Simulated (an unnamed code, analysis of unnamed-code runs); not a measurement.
# SiC (F-43m): Sn_Si, q = +1

One charge state (+1) of a substitutional impurity in SiC (F-43m), run in a cell of 54 host atoms with 1 Si taken out and 1 Sn put in.

Main program and level: unnamed code; plane-wave PAW DFT, PBE; relaxation and single points of a defect supercell at fixed charge in a uniform background.

## 1. The starting structure

The cell holds 54 atoms: 26 Si, 27 C and 1 Sn. Cell: a = 9.290 Å, b = 9.290 Å, c = 9.290 Å, α = 60.0°, β = 60.0°, γ = 60.0°. It derives from SiC (space group F-43m). Nearest the centre at fractional (0.333, 0.667, 0.667): Sn35 at 0.00 Å, C18 at 1.90 Å, C36 at 1.90 Å, C30 at 1.90 Å, C34 at 1.90 Å, Si25 at 3.10 Å, Si47 at 3.10 Å, Si53 at 3.10 Å. The cell carries charge +1.

Screening for the image-charge correction: ε∞ = 7.06, ε0 = 10.43, computed on the host (DFPT, PBEsol, on the r2SCAN cell), and a cell off the functional's own equilibrium shifts the ionic part.

The cell's shortest repeat is 9.3 Å.

The run is spin-polarised, with the moment locked to 1 μB.

## 2. Relaxation, PBE

Each atom starts 0.05 Å or so off its site in a random direction: a symmetric start keeps its symmetry, and would miss off-centre moves and Jahn–Teller distortions. Forces are taken at the zone centre alone. The cell holds 1 electron fewer than the neutral one, with a uniform background that keeps it neutral on the whole. The electron count is odd, so at least one spin is unpaired; this run locks the moment at 1 μB.

The input, qp1_M1.relax_smeared/input.yaml:

```yaml
crystal:
  lattice:
    - [0.0, 6.56908479, 6.56908479]
    - [6.56908479, 0.0, 6.56908479]
    - [6.56908479, 6.56908479, 0.0]
  atoms:
    - { symbol: Si, position: [0.0, 0.0, 0.0] }
    - { symbol: C, position: [0.08333333, 0.08333333, 0.08333333] }
    - { symbol: Si, position: [0.0, 0.0, 0.33333333] }
    - { symbol: C, position: [0.08333333, 0.08333333, 0.41666667] }
    - { symbol: Si, position: [0.0, 0.0, 0.66666667] }
    - { symbol: C, position: [0.08333333, 0.08333333, 0.75] }
    - { symbol: Si, position: [0.0, 0.33333333, 0.0] }
    - { symbol: C, position: [0.08333333, 0.41666667, 0.08333333] }
    - { symbol: Si, position: [0.0, 0.33333333, 0.33333333] }
    - { symbol: C, position: [0.08333333, 0.41666667, 0.41666667] }
    - { symbol: Si, position: [0.0, 0.33333333, 0.66666667] }
    - { symbol: C, position: [0.08333333, 0.41666667, 0.75] }
    - { symbol: Si, position: [0.0, 0.66666667, 0.0] }
    - { symbol: C, position: [0.08333333, 0.75, 0.08333333] }
    - { symbol: Si, position: [0.0, 0.66666667, 0.33333333] }
    - { symbol: C, position: [0.08333333, 0.75, 0.41666667] }
    - { symbol: Si, position: [0.0, 0.66666667, 0.66666667] }
    - { symbol: C, position: [0.08333333, 0.75, 0.75] }
    - { symbol: Si, position: [0.33333333, 0.0, 0.0] }
    - { symbol: C, position: [0.41666667, 0.08333333, 0.08333333] }
    - { symbol: Si, position: [0.33333333, 0.0, 0.33333333] }
    - { symbol: C, position: [0.41666667, 0.08333333, 0.41666667] }
    - { symbol: Si, position: [0.33333333, 0.0, 0.66666667] }
    - { symbol: C, position: [0.41666667, 0.08333333, 0.75] }
    - { symbol: Si, position: [0.33333333, 0.33333333, 0.0] }
    - { symbol: C, position: [0.41666667, 0.41666667, 0.08333333] }
    - { symbol: Si, position: [0.33333333, 0.33333333, 0.33333333] }
    - { symbol: C, position: [0.41666667, 0.41666667, 0.41666667] }
    - { symbol: Si, position: [0.33333333, 0.33333333, 0.66666667] }
    - { symbol: C, position: [0.41666667, 0.41666667, 0.75] }
    - { symbol: Si, position: [0.33333333, 0.66666667, 0.0] }
    - { symbol: C, position: [0.41666667, 0.75, 0.08333333] }
    - { symbol: Si, position: [0.33333333, 0.66666667, 0.33333333] }
    - { symbol: C, position: [0.41666667, 0.75, 0.41666667] }
    - { symbol: Sn, position: [0.33333333, 0.66666667, 0.66666667] }
    - { symbol: C, position: [0.41666667, 0.75, 0.75] }
    - { symbol: Si, position: [0.66666667, 0.0, 0.0] }
    - { symbol: C, position: [0.75, 0.08333333, 0.08333333] }
    - { symbol: Si, position: [0.66666667, 0.0, 0.33333333] }
    - { symbol: C, position: [0.75, 0.08333333, 0.41666667] }
    - { symbol: Si, position: [0.66666667, 0.0, 0.66666667] }
    - { symbol: C, position: [0.75, 0.08333333, 0.75] }
    - { symbol: Si, position: [0.66666667, 0.33333333, 0.0] }
    - { symbol: C, position: [0.75, 0.41666667, 0.08333333] }
    - { symbol: Si, position: [0.66666667, 0.33333333, 0.33333333] }
    - { symbol: C, position: [0.75, 0.41666667, 0.41666667] }
    - { symbol: Si, position: [0.66666667, 0.33333333, 0.66666667] }
    - { symbol: C, position: [0.75, 0.41666667, 0.75] }
    - { symbol: Si, position: [0.66666667, 0.66666667, 0.0] }
    - { symbol: C, position: [0.75, 0.75, 0.08333333] }
    - { symbol: Si, position: [0.66666667, 0.66666667, 0.33333333] }
    - { symbol: C, position: [0.75, 0.75, 0.41666667] }
    - { symbol: Si, position: [0.66666667, 0.66666667, 0.66666667] }
    - { symbol: C, position: [0.75, 0.75, 0.75] }
  host:
    repeats: [3, 3, 3]
    atoms:
      - { symbol: Si, position: [0.0, 0.0, 0.0] }
      - { symbol: C, position: [0.25, 0.25, 0.25] }
total_charge: 1
basis:
  ecutwfc: 420
  xc_grid: 2
hamiltonian:
  xc: pbe
  pseudopotentials: { kind: paw, paw: { folder: soft_1 } }
kpoints:
  mp_grid: { grid: [1, 1, 1] }
magnetization:
  spin_polarized: true
  initial_magnetization: 1
  spin_locking: { lock_magnetization: hard }
scf:
  occupations: { method: fermi_dirac, width: 0.01 }
  max_iter: 100
output:
  forces: true
  charged_corrections:
    epsilon: 7.06
    static_epsilon: 10.43
    defect_position: [0.333333, 0.666667, 0.666667]
relax:
  f_tol: 0.01
  max_steps: 80
  random_displacement: { amplitude: 0.05, seed: 3201 }
checkpoint:
  write: "../qp1_M1.relax_smeared.run"
  compress: false
  write_wavefunctions: true
  write_every: 100000
```

The run is started by

```bash
$ dft run input.yaml --threads 4 --pin off --max-ram 7536MiB --backend cpu --events-out ev --progress --plain --runs-dir out
```

Numbers of over 12 decimals in the logs are rounded to 6 here.

What it wrote:

```text
[... repeated set-up lines and file paths are left out, and long positions are rounded to six places ...]
Engine: dft, aarch64-unknown-linux-gnu
Pseudopotentials: kind: paw
Pseudopotential: Si, paw, valence charge 4, recommended cutoff 420 eV (normal), soft_1/Si.paw
Pseudopotential: C, paw, valence charge 4, recommended cutoff 420 eV (normal), soft_1/C.paw
Pseudopotential: Sn, paw, valence charge 14, recommended cutoff 420 eV (normal), soft_1/Sn.paw
Functional definition: PBE
  parameter kappa = 0.804
  parameter beta = 0.066725
  exchange = pbe_x(kappa = kappa, mu = beta*pi^2/3)
  correlation = pbe_c(beta = beta)
Crystal: 54 atoms, lattice volume = 566.950 Å³
Basis set: ecut = 420 eV, 11017 PW (Γ), exchange–correlation on 128×128×128 points (8 copies of the dense FFT grid, shifted against one another)
Bands: 167, of which v1, the nominal top of the filled ones, is band 113 counted from 1 (112 counted from 0)
Symmetry: 1 space group operations
k-points: 1
Non-local potential: Si, projectors of the file, l = 0: 2, l = 1: 2, l = 2: 1
Non-local potential: C, projectors of the file, l = 0: 2, l = 1: 2, l = 2: 1
Non-local potential: Sn, projectors of the file, l = 0: 2, l = 1: 2, l = 2: 2, l = 3: 1
PAW form: soft (Blöchl's): semilocal exchange-correlation on the pseudo side does not see the compensation charge
PAW one-centre angular grid: Si, 110 points (default); XC on 64 Gauss nodes
PAW one-centre angular grid: C, 110 points (default); XC on 64 Gauss nodes
PAW one-centre angular grid: Sn, 590 points (default); XC on 64 Gauss nodes
Initial density: superposition of atomic densities (chi_scale 0.1, normalization cell)
Starting moments: Σ|m| = 1 μB on 54 of 54 sites
Initial wavefunctions: pseudopotential atomic-orbital guess
Functional: x = pbe(κ = 0.804, μ = 0.219515), c = pbe(β = 0.066725)
SCF iter   1: F=—  HF=-29387.328037 eV  |F-HF|=—  |Δ(HF+E_count)|=         —  Δρ=7.97e-2 (↑7.97e-2 ↓7.81e-2)  dr2=1.76e2  dr2_m=2.13e-2  M=1.000 μB ∫|m|=1.005 μB  β_m=0.30  ethr=3.10e-3  ⟨swp⟩=6.0  Hψ=1434  notcnv=0  defer=56
preconditioner: auto → Resta (q_TF=auto, 2.339 Å⁻¹)  ε∞=4.2  [insulator: Δε(μ)=0.071 eV  Ē_g=13.106 eV  σ=0.010 eV  W_gap=0.94  n_scr=112 (ndim 8)  ℏωp=23.4 eV  f_vac=0.000  D(μ)=5.36/eV (n_scr^D=14)  ε∞_Penn≈4.2]
spin=Collinear: Resta preconditioning applied to the charge; magnetization (m = ρ↑ − ρ↓) channel mixes plain (no charge-response kernel on spin).
SCF iter   2: F=—  HF=-29347.497389 eV  |F-HF|=—  |Δ(HF+E_count)|=    3.98e1  Δρ=4.47e-2 (↑4.47e-2 ↓4.36e-2)  dr2=5.43e1  dr2_m=9.13e-3  M=1.000 μB ∫|m|=1.017 μB  β_m=0.48  ethr=3.10e-3  ⟨swp⟩=3.0  Hψ=624  notcnv=0  defer=96
SCF iter   3: F=—  HF=-29331.351543 eV  |F-HF|=—  |Δ(HF+E_count)|=    1.61e1  Δρ=1.22e-2 (↑1.22e-2 ↓1.21e-2)  dr2=2.20e0  dr2_m=9.50e-4  M=1.000 μB ∫|m|=1.063 μB  β_m=0.74  ethr=3.10e-3  ⟨swp⟩=4.0  Hψ=701  notcnv=0  defer=96
SCF iter   4: F=—  HF=-29331.228799 eV  |F-HF|=—  |Δ(HF+E_count)|=   1.23e-1  Δρ=1.69e-3 (↑1.57e-3 ↓1.69e-3)  dr2=4.77e-2  dr2_m=2.05e-4  M=1.000 μB ∫|m|=1.102 μB  β_m=0.76  ethr=9.77e-4  ⟨swp⟩=2.0  Hψ=398  notcnv=0  defer=96
SCF iter   5: F=—  HF=-29331.248487 eV  |F-HF|=—  |Δ(HF+E_count)|=   1.97e-2  Δρ=5.96e-4 (↑5.52e-4 ↓5.96e-4)  dr2=6.76e-3  dr2_m=2.67e-5  M=1.000 μB ∫|m|=1.111 μB  β_m=0.78  ethr=2.12e-5  ⟨swp⟩=3.0  Hψ=452  notcnv=0  defer=96
SCF iter   6: F=—  HF=-29331.251201 eV  |F-HF|=—  |Δ(HF+E_count)|=   2.71e-3  Δρ=2.55e-4 (↑2.11e-4 ↓2.55e-4)  dr2=1.10e-3  dr2_m=1.45e-5  M=1.000 μB ∫|m|=1.111 μB  β_m=0.81  ethr=3.00e-6  ⟨swp⟩=2.0  Hψ=464  notcnv=0  defer=96
SCF iter   7: F=—  HF=-29331.252109 eV  |F-HF|=—  |Δ(HF+E_count)|=   9.08e-4  Δρ=7.54e-5 (↑7.27e-5 ↓7.54e-5)  dr2=1.37e-4  dr2_m=2.41e-7  M=1.000 μB ∫|m|=1.112 μB  β_m=0.77  ethr=4.91e-7  ⟨swp⟩=2.0  Hψ=441  notcnv=0  defer=96
SCF iter   8: F=—  HF=-29331.252158 eV  |F-HF|=—  |Δ(HF+E_count)|=   4.91e-5  Δρ=1.89e-5 (↑1.57e-5 ↓1.89e-5)  dr2=7.14e-6  dr2_m=1.17e-7  M=1.000 μB ∫|m|=1.112 μB  β_m=0.81  ethr=6.07e-8  ⟨swp⟩=2.0  Hψ=453  notcnv=0  defer=96
SCF iter   9: F=-29331.252163 eV  HF=-29331.252163 eV  |F-HF|=7.05e-8  |Δ(HF+E_count)|=   4.70e-6  Δρ=4.78e-6 (↑4.42e-6 ↓4.78e-6)  dr2=4.77e-7  dr2_m=2.49e-9  M=1.000 μB ∫|m|=1.112 μB  ethr=1.11e-9  ⟨swp⟩=4.0  Hψ=954  notcnv=0
SCF 1 converged in 9 iterations: F = -29331.252163 eV  dr2 = 4.77e-7
  greatest PAW one-centre occupation: 0.992 electrons in one spin orbital (limit 2), on the Sn atom at site 34 (counted from 0), in its partial waves of l = 2
relax step   1: F+E_penalty+E_count = -29331.25216319 eV  Δ(F+E_penalty+E_count) = +0.000e0 eV  max|allowed force component| = 4.965e0 eV/Å  Δτ_max = 0.0000 Å  (9 SCF iters, dr2 threshold 2.50e-6 eV, accepted)
[... the SCF cycles and remarks between the steps are left out from here to the last step ...]
relax step   2: F+E_penalty+E_count = -29334.54595307 eV  Δ(F+E_penalty+E_count) = -3.294e0 eV  max|allowed force component| = 1.143e0 eV/Å  Δτ_max = 0.1705 Å  (7 SCF iters, dr2 threshold 1.00e-4 eV, accepted)
relax step   3: F+E_penalty+E_count = -29335.10172037 eV  Δ(F+E_penalty+E_count) = -5.558e-1 eV  max|allowed force component| = 3.610e-1 eV/Å  Δτ_max = 0.0479 Å  (7 SCF iters, dr2 threshold 8.17e-5 eV, accepted)
relax step   4: F+E_penalty+E_count = -29335.08738990 eV  Δ(F+E_penalty+E_count) = +1.433e-2 eV  max|allowed force component| = 2.468e-1 eV/Å  Δτ_max = 0.0462 Å  (7 SCF iters, dr2 threshold 8.15e-6 eV, rejected (line search))
relax step   5: F+E_penalty+E_count = -29335.11431468 eV  Δ(F+E_penalty+E_count) = -1.259e-2 eV  max|allowed force component| = 6.873e-2 eV/Å  Δτ_max = 0.0150 Å  (9 SCF iters, accepted)
relax step   6: F+E_penalty+E_count = -29335.11613189 eV  Δ(F+E_penalty+E_count) = -1.817e-3 eV  max|allowed force component| = 6.446e-2 eV/Å  Δτ_max = 0.0062 Å  (7 SCF iters, dr2 threshold 2.95e-7 eV, accepted)
relax step   7: F+E_penalty+E_count = -29335.11733060 eV  Δ(F+E_penalty+E_count) = -1.199e-3 eV  max|allowed force component| = 6.635e-2 eV/Å  Δτ_max = 0.0061 Å  (7 SCF iters, dr2 threshold 2.60e-7 eV, accepted)
relax step   8: F+E_penalty+E_count = -29335.11792944 eV  Δ(F+E_penalty+E_count) = -5.988e-4 eV  max|allowed force component| = 2.119e-2 eV/Å  Δτ_max = 0.0029 Å  (6 SCF iters, dr2 threshold 3.87e-6 eV, accepted)
SCF iter   1: F=—  HF=-29335.117650 eV  |F-HF|=—  |Δ(HF+E_count)|=         —  Δρ=7.55e-5 (↑5.41e-5 ↓7.55e-5)  dr2=9.82e-5  dr2_m=3.45e-6  M=1.000 μB ∫|m|=1.109 μB  β_m=0.30  ethr=5.03e-7  ⟨swp⟩=4.0  Hψ=669  notcnv=0  defer=96
SCF iter   2: F=—  HF=-29335.118018 eV  |F-HF|=—  |Δ(HF+E_count)|=   3.69e-4  Δρ=5.19e-5 (↑3.72e-5 ↓5.19e-5)  dr2=4.40e-5  dr2_m=1.76e-6  M=1.000 μB ∫|m|=1.109 μB  β_m=0.61  ethr=4.37e-8  ⟨swp⟩=1.0  Hψ=386  notcnv=0  defer=96
SCF iter   3: F=—  HF=-29335.118005 eV  |F-HF|=—  |Δ(HF+E_count)|=   1.29e-5  Δρ=9.35e-6 (↑5.22e-6 ↓9.35e-6)  dr2=1.04e-6  dr2_m=1.03e-7  M=1.000 μB ∫|m|=1.109 μB  β_m=0.62  ethr=1.95e-8  ⟨swp⟩=2.0  Hψ=447  notcnv=0  defer=96
SCF iter   4: F=—  HF=-29335.118005 eV  |F-HF|=—  |Δ(HF+E_count)|=   3.00e-8  Δρ=4.14e-6 (↑2.81e-6 ↓4.14e-6)  dr2=1.65e-7  dr2_m=2.42e-8  M=1.000 μB ∫|m|=1.109 μB  β_m=0.79  ethr=4.62e-10  ⟨swp⟩=2.0  Hψ=442  notcnv=0  defer=96
iter 5 did not close the SCF: its close was put off for a magnetic moment that had not settled (scf_convergence_deferred on its scf_iter line)
SCF iter   5: F=-29335.118005 eV  HF=-29335.118005 eV  |F-HF|=1.88e-8  |Δ(HF+E_count)|=   3.60e-8  Δρ=1.52e-6 (↑7.75e-7 ↓1.52e-6)  dr2=3.17e-8  dr2_m=3.05e-9  M=1.000 μB ∫|m|=1.109 μB  β_m=0.76  ethr=4.44e-11  ⟨swp⟩=4.0  Hψ=939  notcnv=0
iter 6 did not close the SCF: its close was put off for a magnetic moment that had not settled (scf_convergence_deferred on its scf_iter line)
SCF iter   6: F=-29335.118005 eV  HF=-29335.118005 eV  |F-HF|=6.33e-10  |Δ(HF+E_count)|=  2.40e-10  Δρ=5.00e-7 (↑2.29e-7 ↓5.00e-7)  dr2=2.15e-9  dr2_m=3.75e-10  M=1.000 μB ∫|m|=1.109 μB  β_m=0.81  ethr=1.41e-11  ⟨swp⟩=2.0  Hψ=955  notcnv=0
SCF iter   7: F=-29335.118005 eV  HF=-29335.118005 eV  |F-HF|=8.00e-11  |Δ(HF+E_count)|=  4.73e-10  Δρ=1.08e-7 (↑1.03e-7 ↓1.08e-7)  dr2=2.05e-10  dr2_m=1.46e-11  M=1.000 μB ∫|m|=1.109 μB  ethr=1.00e-12  ⟨swp⟩=1.0  Hψ=805  notcnv=0
SCF 9 converged in 7 iterations: F = -29335.118005 eV  dr2 = 2.05e-10
relax step   9: F+E_penalty+E_count = -29335.11800544 eV  Δ(F+E_penalty+E_count) = -7.600e-5 eV  max|allowed force component| = 4.582e-3 eV/Å  Δτ_max = 0.0013 Å  (7 SCF iters, accepted)
NSCF: frozen V_eff on 1 k-points
the band table was solved once a step of the walk had ended and its energy, with any forces and stress, was formed, with the checks that follow a solve (1808 applications of the Hamiltonian). They found nothing against the state; [...]
SCF converged after 7 iterations
Stability checked in part: among states of this total moment the steps that led to this state did not find it unstable. No probe was made; neither looks for a lower state of another moment (fixed_total_moment; see scf.lower_state_search)
Magnetization: 1.0000 μB (113.0000 up, 112.0000 down)
Absolute magnetization: 1.1135 μB (∫|ρ↑−ρ↓|, with the PAW one-centre terms)
Spin contamination: 0.0007 ħ² per cell (⟨S²⟩ above its minimum at these occupations)
Per-site moments (μB) at R_I (Å): [(0.000612257, 0.781191), (0.017050, 0.781162), (0.000612409, 0.781186), [... 51 left out ...]
Free energy (F): -29335.118005 eV
Harris-Foulkes:  -29335.118005 eV  (|F-HF|=8.00e-11)
Internal energy: -29335.117003 eV  (E = F + TS)
E sigma→0 (E₀):  -29335.117504 eV
Entropy (-TS):   -0.001002 eV (-0.019 meV/atom)
Fermi energy:    9.865188 (↑ 11.008778, ↓ 9.864337) eV
--- Per-component energies (eV) ---
  E_band       = 727.121059
  E_kinetic    = 3750.887186
  E_local      = -3987.958656  (includes V_loc(G=0)·N_el)
  E_nonlocal   = 1326.279059
  E_hartree    = 1585.673592
  E_xc         = -2908.677410
  E_vxc        = -2950.154549  (∫ρ·V_xc dr)
  E_paw        = -20378.411251  (= ΣΔE_a)
  E_vpaw       = -583.280809  (= ΣTr[D̂ρ^β])
  E_aug_tail   = 0.001665  (compensation charges beyond the density's cutoff)
  E_ewald      = -8722.911190
  E_smearing   = -0.001002  (= −TS)
  E_closure    = 0.000000  (closes the sum)
  E_deformation_potential = 18.134208  (in the stress; not in F)
  Σ components = -29335.118005   (vs F -29335.118005, Δ=0.00e0)
--- Forces (eV/Å), atoms counted from 1 ---
  atom   1  Si    -0.00247000     0.00136064     0.00026200
  atom   2  C     -0.00168429     0.00160789     0.00037502
  [... 15 atoms left out ...]
  atom  18  C      0.00212686    -0.00112631     0.00023265
  [... 4 atoms left out ...]
  atom  23  Si    -0.00005921    -0.00214440    -0.00368716
  [... 1 atom left out ...]
  atom  25  Si     0.00300192    -0.00144276     0.00026581
  [... 4 atoms left out ...]
  atom  30  C      0.00253439    -0.00005707     0.00006968
  atom  31  Si     0.00075697    -0.00313395    -0.00202031
  [... 2 atoms left out ...]
  atom  34  C      0.00293957    -0.00195317     0.00026482
  atom  35  Sn     0.00282230    -0.00128733    -0.00137931
  atom  36  C      0.00073646    -0.00176222    -0.00116779
  [... 10 atoms left out ...]
  atom  47  Si    -0.00113679     0.00283752     0.00155034
  [... 5 atoms left out ...]
  atom  53  Si     0.00137429     0.00208727     0.00140866
  [... 1 atom left out ...]
  max |Σ_I F_I| component: 2.95e-5 eV/Å
--- Charged-cell corrections in eV (Makov–Payne, q = +1.000 e, ε = 10.430) ---
  F (periodic)     = -29335.118005  (uncorrected; the corrections below are reported, never added to it)
  E_corr1          = +0.240896  (monopole, q²α_M/2εL)
  F Makov-Payne    = -29334.877110  (F + E_corr1; no measured alignment; for a localised charge, not one spread in a band: unchecked)
  no potential alignment in this run, which stands beside a crystal: run the host's input off dft write-host-input, and read the two finished runs by dft place-levels (neither reads a slab, a wire or a sheet, whose cell leaves a vacuum)
--- Band table (eV) ---
  k-point 0 ↑: bands = ["-11.1854", "-11.1636", "-11.1636", "-11.0153", [... 159 left out ...] "17.5803", "17.5803", "18.1758", "18.7126"]
  k-point 0 ↓: bands = ["-11.1683", "-11.1601", "-11.1600", "-11.0123", [... 159 left out ...] "17.5881", "17.5882", "18.2167", "18.7270"]
--- Relaxed structure (9 steps of the walk, 8 accepted, 0 SCFs on fresh bases) ---
  F+E_penalty+E_count = -29335.11800544 eV   max|allowed force component| = 4.582e-3 eV/Å
  atoms:
    - { symbol: Si, position: [0.000804, -0.001442, 0.000671] }
    - { symbol: C, position: [0.083683, 0.081951, 0.084064] }
    [... 15 atoms left out ...]
    - { symbol: C, position: [0.054569, 0.758306, 0.760440] }
    [... 4 atoms left out ...]
    - { symbol: Si, position: [0.335126, 0.001411, 0.667573] }
    [... 1 atom left out ...]
    - { symbol: Si, position: [0.335117, 0.327536, 0.003529] }
    [... 4 atoms left out ...]
    - { symbol: C, position: [0.424011, 0.390945, 0.759401] }
    - { symbol: Si, position: [0.335128, 0.665445, 0.003532] }
    [... 2 atoms left out ...]
    - { symbol: C, position: [0.424016, 0.757268, 0.393077] }
    - { symbol: Sn, position: [0.333321, 0.665393, 0.667523] }
    - { symbol: C, position: [0.424019, 0.757277, 0.759402] }
    [... 10 atoms left out ...]
    - { symbol: Si, position: [0.670435, 0.328575, 0.667370] }
    [... 5 atoms left out ...]
    - { symbol: Si, position: [0.670454, 0.665239, 0.667358] }
    [... 1 atom left out ...]
```

Wall time 84 s (4 threads of Arm Neoverse N1, shared host); peak memory 0.92 GiB.

Step by step:

| step | energy less that of the first step (eV) | largest force component (eV/Å) |
| --- | --- | --- |
| 1 | 0.0000 | 4.9650 |
| 2 | -3.2938 | 1.1431 |
| 3 | -3.8496 | 0.3610 |
| 4 | -3.8352 | 0.2468 |
| 5 | -3.8622 | 0.0687 |
| 6 | -3.8640 | 0.0645 |
| 7 | -3.8652 | 0.0664 |
| 8 | -3.8658 | 0.0212 |
| 9 | -3.8658 | 0.0046 |

Relaxation step 4 was tried and not accepted.

The atoms that moved most (Å, from the sites as typed, ahead of the random displacement, the mean shift of all atoms taken out):

| atom | dx | dy | dz | length |
| --- | --- | --- | --- | --- |
| C18 | 0.127 | -0.127 | -0.127 | 0.220 |
| C36 | 0.113 | 0.103 | 0.103 | 0.185 |
| C30 | -0.103 | 0.103 | -0.113 | 0.185 |
| C34 | -0.103 | -0.113 | 0.103 | 0.185 |
| Si23 | 0.019 | 0.011 | 0.028 | 0.036 |
| Si31 | 0.019 | 0.028 | 0.011 | 0.036 |
| Si29 | -0.028 | 0.011 | -0.019 | 0.036 |
| Si33 | -0.028 | -0.019 | 0.011 | 0.036 |

The largest force component ends at 0.0046 eV/Å, within the tolerance of 0.01 eV/Å. The energy fell by 3.87 eV, counted from the randomly displaced start.

Neighbours of Sn35 at the end:

| atom | distance (Å) |
| --- | --- |
| C34 | 2.082 |
| C30 | 2.082 |
| C36 | 2.082 |
| C18 | 2.114 |
| Si17 | 3.128 |
| Si13 | 3.128 |
| Si5 | 3.128 |
| Si29 | 3.130 |
| Si33 | 3.130 |
| Si25 | 3.130 |
| Si21 | 3.130 |
| Si31 | 3.130 |
| Si23 | 3.130 |
| Si47 | 3.130 |
| Si51 | 3.130 |
| Si53 | 3.131 |

(Continued in part 2 of 2.)

[Logs are printed without paths, hosts, clocks, repeated set-up lines and the standing remarks that a program may print on its own settings, such as how far it seeks lower states.]

[Hosts, paths, dates, database ids (printed as entryN), source tags and the programs' standing remarks are cut or masked in the printed files.]

[A defect's name tells the site on which it was built; relaxed atoms can leave that site.]

[For some hosts the program warned that the k-mesh of the response run may be too coarse for force constants and the static dielectric constant; such warnings are not shown here.]
